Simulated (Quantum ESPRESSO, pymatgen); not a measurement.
## HfMo2: is the PBEsol cell converged?

A determination of HfMo2 (Metallofizika (Akad. Nauk Ukraiskoi SSR, Inst. Metallofiziki) 46 84 1973; from the Crystallography Open Database) has the symmetry Fd-3m by its coordinates and, in the standard setting, a = 7.5500 Å; the temperature isn't stated. Of 3 other database entries left by a screen for date, conditions and known doubts (one for each paper, copies merged, outliers from papers on other subjects dropped), 2 agree within 0.3 % on the edges; their volumes differ by -0.2 to +1.1 %. The edges are given to two decimals, so volume errors under about 0.2 % aren't resolved. The calculations give a static lattice, without the thermal and zero-point expansion that the measured cell holds, so a cell somewhat smaller than measured can be the better one. Before PBEsol is judged against this, how far do numerical settings move its result?

Program: Quantum ESPRESSO 7.5. Level of theory: plane-wave DFT, scalar-relativistic, without spin-orbit coupling; levels PBEsol, program as each step says. Results are calculated unless marked as measured.

Most raw output is cut from this account.

### 1. The structure

It takes space group Fd-3m (No. 227, cubic). The conventional cell has a = 7.550 Å, b = 7.550 Å, c = 7.550 Å, α = 90.00°, β = 90.00°, γ = 90.00°. Hf has 12 Mo at 3.13 Å and 4 Hf at 3.27 Å nearest. Mo has 6 Mo at 2.67 Å and 6 Hf at 3.13 Å nearest. Farther neighbours are not listed.

Structure file:

```cif
data_structure
_symmetry_space_group_name_H-M 'P 1'
_symmetry_Int_Tables_number 1
_cell_length_a 5.3387
_cell_length_b 5.3387
_cell_length_c 5.3387
_cell_angle_alpha 60.000
_cell_angle_beta 60.000
_cell_angle_gamma 60.000
_cell_volume 107.59
loop_
_atom_site_label
_atom_site_type_symbol
_atom_site_fract_x
_atom_site_fract_y
_atom_site_fract_z
_atom_site_occupancy
Hf1 Hf 0.00000 0.00000 0.00000 1
Hf2 Hf 0.25000 0.25000 0.25000 1
Mo3 Mo 0.62500 0.62500 0.62500 1
Mo4 Mo 0.12500 0.62500 0.62500 1
Mo5 Mo 0.62500 0.62500 0.12500 1
Mo6 Mo 0.62500 0.12500 0.62500 1
```

### 2. PBEsol, the base run (Quantum ESPRESSO, GBRV 1.5 ultrasoft)

The work starts with PBEsol at the base settings of this series. The cutoff is 544 eV.

The input, pw.in:

```
&control
  calculation = 'vc-relax'
  pseudo_dir = './'
  outdir = './tmp'
  disk_io = 'none'
  tstress = .true.
  tprnfor = .true.
  forc_conv_thr = 3.89e-04
  etot_conv_thr = 1.0e-4
  nstep = 60
/
&system
  ibrav = 0
  nat = 6
  ntyp = 2
  ecutwfc = 40
  ecutrho = 240
  occupations = 'smearing'
  smearing = 'fd'
  degauss = 0.00367
/
&electrons
  conv_thr = 3.0e-08
  mixing_beta = 0.4
  electron_maxstep = 120
/
&ions
/
&cell
  press_conv_thr = 0.15
/
ATOMIC_SPECIES
  Hf 178.490 hf_pbesol_v1.uspp.F.UPF
  Mo 95.950 mo_pbesol_v1.uspp.F.UPF
CELL_PARAMETERS angstrom
  0.00000000 3.77500000 3.77500000
  3.77500000 0.00000000 3.77500000
  3.77500000 3.77500000 0.00000000
ATOMIC_POSITIONS crystal
  Hf 0.00000000 0.00000000 0.00000000
  Hf 0.25000000 0.25000000 0.25000000
  Mo 0.62500000 0.62500000 0.62500000
  Mo 0.12500000 0.62500000 0.62500000
  Mo 0.62500000 0.62500000 0.12500000
  Mo 0.62500000 0.12500000 0.62500000
K_POINTS automatic
  8 8 8 0 0 0
```

Launch:

```console
> OMP_NUM_THREADS=1 mpirun -n 4 pw.x -nk 4 -in pw.in > pw.x.log
```

Run time: 4 min. Hardware: 4 MPI ranks of Arm Neoverse V1, shared host; peak memory 0.8 GiB; 16 min of CPU time.

Step by step:

```csv
step,energy less that of the first step (eV),largest force (eV/Å),volume (Å³)
1,0.0000,0.0000,107.59
2,-0.0450,0.0000,104.78
3,-0.0451,0.0000,104.85
4,-0.0451,0.0000,104.88
5,-0.0451,0.0000,104.87
6,-0.0393,0.0000,104.87
```

```csv
"conventional cell, symmetrised",before,after,change
a (Å),7.550,7.486,-0.9 %
b (Å),7.550,7.486,-0.9 %
c (Å),7.550,7.486,-0.9 %
volume (Å³/atom),17.93,17.48,-2.5 %
```

Final coordinates:

```xyz
6
Lattice="0.0000 3.7429 3.7429 3.7429 0.0000 3.7429 3.7429 3.7429 0.0000" Properties=species:S:1:pos:R:3 pbc="T T T"
Hf    0.0000    0.0000    0.0000
Hf    1.8714    1.8714    1.8714
Mo    4.6786    4.6786    4.6786
Mo    4.6786    2.8071    2.8071
Mo    2.8071    2.8071    4.6786
Mo    2.8071    4.6786    2.8071
```

Quantum ESPRESSO ends a cell relaxation with one calculation on a basis chosen anew, whose energy isn't comparable with those of the walk. The program keeps the symmetry of the start, so no distortion to lower symmetry was tested.

Conventional cell: a = 7.4857 Å (-0.85 %); volume 17.478 Å³ an atom.

PBEsol: volume error -2.5 %.

### 3. PBEsol, k-mesh 4×4×4

This run takes the base input with another k-mesh, to see whether the cell has converged in Brillouin-zone sampling.

pw.in, as its differences from that of step 2:

```diff
@@ -46,2 +46,2 @@
 K_POINTS automatic
-  8 8 8 0 0 0
+  4 4 4 0 0 0
```

The job ended after 68 s (4 MPI ranks; peak memory 0.76 GiB; 4.5 min of CPU time).

Conventional cell: a = 7.4894 Å (-0.80 %); volume 17.504 Å³ an atom.

PBEsol, k-mesh 4×4×4: volume error -2.4 %, against -2.5 % for PBEsol; the edges move by 0.05 % at most.

### 4. PBEsol, cutoff 735 eV

This run takes the base input with another plane-wave cutoff, for wavefunctions and density alike. Stress converges more slowly with the basis than energy does, so cells feel a low cutoff first.

pw.in, as its differences from that of step 3:

```diff
@@ -15,4 +15,4 @@
   ntyp = 2
-  ecutwfc = 40
-  ecutrho = 240
+  ecutwfc = 54
+  ecutrho = 324
   occupations = 'smearing'
@@ -46,2 +46,2 @@
 K_POINTS automatic
-  4 4 4 0 0 0
+  8 8 8 0 0 0
```

The job ended after 4.9 min (4 MPI ranks; peak memory 0.91 GiB; 20 min of CPU time).

Conventional cell: a = 7.4898 Å (-0.80 %); volume 17.506 Å³ an atom.

PBEsol, cutoff 735 eV: volume error -2.4 %, against -2.5 % for PBEsol; the edges move by 0.05 % at most.

### 5. PBEsol, cutoff 408 eV

pw.in, as its differences from that of step 4:

```diff
@@ -15,4 +15,4 @@
   ntyp = 2
-  ecutwfc = 54
-  ecutrho = 324
+  ecutwfc = 30
+  ecutrho = 180
   occupations = 'smearing'
```

Elapsed: 2.1 min, on 4 MPI ranks; peak memory 0.59 GiB.

Conventional cell: a = 7.4724 Å (-1.03 %); volume 17.385 Å³ an atom.

PBEsol, cutoff 408 eV: volume error -3.1 %, against -2.5 % for PBEsol; the edges move by 0.18 % at most.

### 6. PBEsol, k-mesh 10×10×10

pw.in, as its differences from that of step 5:

```diff
@@ -15,4 +15,4 @@
   ntyp = 2
-  ecutwfc = 30
-  ecutrho = 180
+  ecutwfc = 40
+  ecutrho = 240
   occupations = 'smearing'
@@ -46,2 +46,2 @@
 K_POINTS automatic
-  8 8 8 0 0 0
+  10 10 10 0 0 0
```

The job ended after 5.5 min (4 MPI ranks; peak memory 0.85 GiB; 22 min of CPU time).

Conventional cell: a = 7.4880 Å (-0.82 %); volume 17.494 Å³ an atom.

PBEsol, k-mesh 10×10×10: volume error -2.4 %, against -2.5 % for PBEsol; the edges move by 0.03 % at most.

### 7. PBEsol (QE, PseudoDojo)

Quantum ESPRESSO runs PBEsol again with another set of potentials, PseudoDojo 0.4.1 norm-conserving, and a cutoff of 1143 eV that wasn't tested.

pw.in, as its differences from that of step 6:

```diff
@@ -15,4 +15,4 @@
   ntyp = 2
-  ecutwfc = 40
-  ecutrho = 240
+  ecutwfc = 84
+  ecutrho = 336
   occupations = 'smearing'
@@ -32,4 +32,4 @@
 ATOMIC_SPECIES
-  Hf 178.490 hf_pbesol_v1.uspp.F.UPF
-  Mo 95.950 mo_pbesol_v1.uspp.F.UPF
+  Hf 178.490 Hf.upf
+  Mo 95.950 Mo.upf
 CELL_PARAMETERS angstrom
@@ -46,2 +46,2 @@
 K_POINTS automatic
-  10 10 10 0 0 0
+  8 8 8 0 0 0
```

Elapsed: 5.9 min, on 4 MPI ranks; peak memory 0.72 GiB; 24 min of CPU time.

Conventional cell: a = 7.4963 Å (-0.71 %); volume 17.552 Å³ an atom.

PBEsol (QE, PseudoDojo): volume error -2.1 %, against -2.5 % for PBEsol; the edges move by 0.14 % at most.

### 8. Side by side

```csv
run,Δa (%),ΔV (%),wall time
PBEsol,-0.85,-2.5,4 min
"PBEsol, k-mesh 4×4×4",-0.80,-2.4,68 s
"PBEsol, cutoff 735 eV",-0.80,-2.4,4.9 min
"PBEsol, cutoff 408 eV",-1.03,-3.1,2.1 min
"PBEsol, k-mesh 10×10×10",-0.82,-2.4,5.5 min
"PBEsol (QE, PseudoDojo)",-0.71,-2.1,5.9 min
```

Quantum ESPRESSO times are on 4 MPI ranks of Arm Neoverse V1, shared host.

### 9. Results

```
measured volume                  : 17.932 Å³ an atom
PBEsol, base settings            : 17.478 Å³ an atom (-2.5 %)
range over the runs of the table : -3.1 to -2.1 %
```

**Reading.** Among the runs of the table, settings and potentials move the PBEsol volume by 0.5 points at most (PBEsol, cutoff 408 eV) and single edges by 0.18 %, against a volume error of -2.5 % in the base run. A denser mesh and a higher cutoff move no edge by more than 0.06 %. With other potentials the volume differs by +0.4 points (PBEsol (QE, PseudoDojo)); their own cutoffs and meshes weren't tested, so this compares set-ups and not programs. Thermal and zero-point motion add to the measured volume, from a few tenths of a percent in stiff or open networks to a few percent in soft salts, soft metals and crystals of the lightest elements. A static lattice lacks it, so the fair target lies below the measured volume, by an amount that wasn't calculated. The other entries differ from the reference by up to 1.1 % in volume. No run shown here has spin-orbit coupling, which can matter for elements this heavy. The series held 9 more runs that this account leaves out, of which 2 used unsound settings on purpose. Their results may lie outside the ranges given here.

[Logs are printed without paths, hosts, clocks, repeated set-up lines and the standing remarks that a program may print on its own settings, such as how far it seeks lower states.]

[Hosts, paths, dates, database ids (printed as entryN), source tags and the programs' standing remarks are cut or masked in the printed files.]

[Quantum ESPRESSO's closing line is left out.]
